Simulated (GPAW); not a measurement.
Ga2O3 (R-3c), treated twice.

Symmetry: R-3c, No. 167, trigonal system. The conventional cell has a = 4.997 Å, b = 4.997 Å, c = 13.451 Å, α = 90.00°, β = 90.00°, γ = 120.00°. Nearest to Ga lie 6 O at 1.93 to 2.08 Å. Nearest to O lie 4 Ga at 1.93 to 2.08 Å. Farther neighbours and most contacts between anions are not listed.

```xyz
10
Lattice="2.4987 1.4426 4.4835 -2.4987 1.4426 4.4835 0.0000 -2.8852 4.4835" Properties=species:S:1:pos:R:3 pbc="T T T"
Ga    0.0000    0.0000   11.5082
Ga    0.0000    0.0000    8.6678
Ga    0.0000    0.0000    1.9425
Ga    0.0000    0.0000    4.7829
O     0.7575    1.5732    5.6044
O     0.9837   -1.4426    5.6044
O    -1.7412   -0.1306    5.6044
O    -0.7575   -1.5732    7.8462
O     1.7412    0.1306    7.8462
O    -0.9837    1.4426    7.8462
```

The cell and positions are those that the Materials Project relaxed with its own functionals (PBE, PBE+U or r2SCAN), kept fixed. This is not the form that Ga2O3 usually takes at ambient conditions.

The first (GPAW, G0W0 on PBE, PAW, 4×4×4 mesh, 207 bands, screening to 96 eV, Godby-Needs plasmon pole) moved the gap on the mesh from 2.85 eV to 4.77 eV.

Q: What gap does the second give (GPAW, one-shot PBE0 on PBE, PAW, 4×4×4 mesh, static)?

5.22 eV, that is +0.45 eV from the first. A hybrid holds a fixed share of exchange, and no screening is computed.

Measured cost of this study's runs, whether or not they are used above (GPAW, Ga2O3, 10 atoms, cutoff 600 eV), all on 4 MPI ranks of Intel Xeon Platinum 8488C (Sapphire Rapids), shared host:

| run | level | k-mesh | bands | screening cutoff | frequencies | wall time |
| --- | --- | --- | --- | --- | --- | --- |
| SCF | PBE | 6×6×6 | – | – | – | 51 s |
| states at fixed density | PBE | 4×4×4 | 455 | – | – | 2.3 min |
| G0W0 | PBE | 4×4×4 | 207 | 96 eV | plasmon pole | 7.1 min |
| hybrid levels | PBE0 on PBE | 4×4×4 | – | – | – | 12 s |

Each time is that of one step. Some steps read the files of earlier runs, which need not all be listed here.

[Paths, hosts, dates, memory and timing lines, banners, echoed tables and standing remarks are left out of the program output.]

[Logs are printed without paths, hosts, clocks, repeated set-up lines and the standing remarks that a program may print on its own settings, such as how far it seeks lower states.]

[Runs of the session that timed out or met a known fault of the program may be left out.]

[Hosts, paths, dates, database ids (printed as entryN), source tags and the programs' standing remarks are cut or masked in the printed files.]
